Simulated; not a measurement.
In doubt: one-shot GW on d or f shells is unsure, so the values of those runs are not to be relied on.

Two G0W0 runs on Cs2AgSbBr6 (Fm-3m).

```
Cs Ag Sb Br
1.0
     0.00000    5.68925    5.68925
     5.68925    0.00000    5.68925
     5.68925    5.68925    0.00000
Cs Ag Sb Br
2 1 1 6
Direct
  0.75000 0.75000 0.75000
  0.25000 0.25000 0.25000
  0.50000 0.50000 0.50000
  0.00000 0.00000 0.00000
  0.75155 0.24845 0.24845
  0.24845 0.24845 0.75155
  0.24845 0.75155 0.75155
  0.24845 0.75155 0.24845
  0.75155 0.24845 0.75155
  0.75155 0.75155 0.24845
```

The cell and positions are those that the Materials Project relaxed with its own functionals (PBE, PBE+U or r2SCAN), kept fixed. Spin-orbit coupling is left out unless a run names it.

The first (start r2SCAN, 2×2×2 mesh, 1099 empty bands, screening to 120 eV, PAW set soft_1 files; 1 × NVIDIA H100 80GB HBM3 (shared by 6 runs) with 3 threads of AMD EPYC 7R13 (Zen 3), shared host) gave, on its mesh: starting gap 1.18 eV, G0W0 gap 1.94 eV, RPA ε∞ (mean) 5.27, 26 s.

The second gave: starting gap 1.18 eV, G0W0 gap 1.94 eV, RPA ε∞ (mean) 5.33, 15 s.

What was changed in the input? Choose among start, files, mesh, bands and cutoff, frequency model or another key.

Changed: empty bands from 1099 to 180 and screening cutoff (eV) from 120.0 to 36. The starting gap stayed, which rules out the functional and points to the GW step. Other changes could give like numbers; this is the one that was made.

Limits: not at the basis limit; d shell near the gap, gap tends to lie low; no spin-orbit coupling; coarse k mesh.

[Paths, hosts, dates, memory and timing lines, banners, echoed tables and standing remarks are left out of the program output.]

[Logs are printed without paths, hosts, clocks, repeated set-up lines and the standing remarks that a program may print on its own settings, such as how far it seeks lower states.]

[Runs of the session that timed out or met a known fault of the program may be left out.]

[Cells called generated may have been cut or substituted from an entry of the Crystallography Open Database or the Materials Project.]

[Hosts, paths, dates, database ids (printed as entryN), source tags and the programs' standing remarks are cut or masked in the printed files.]
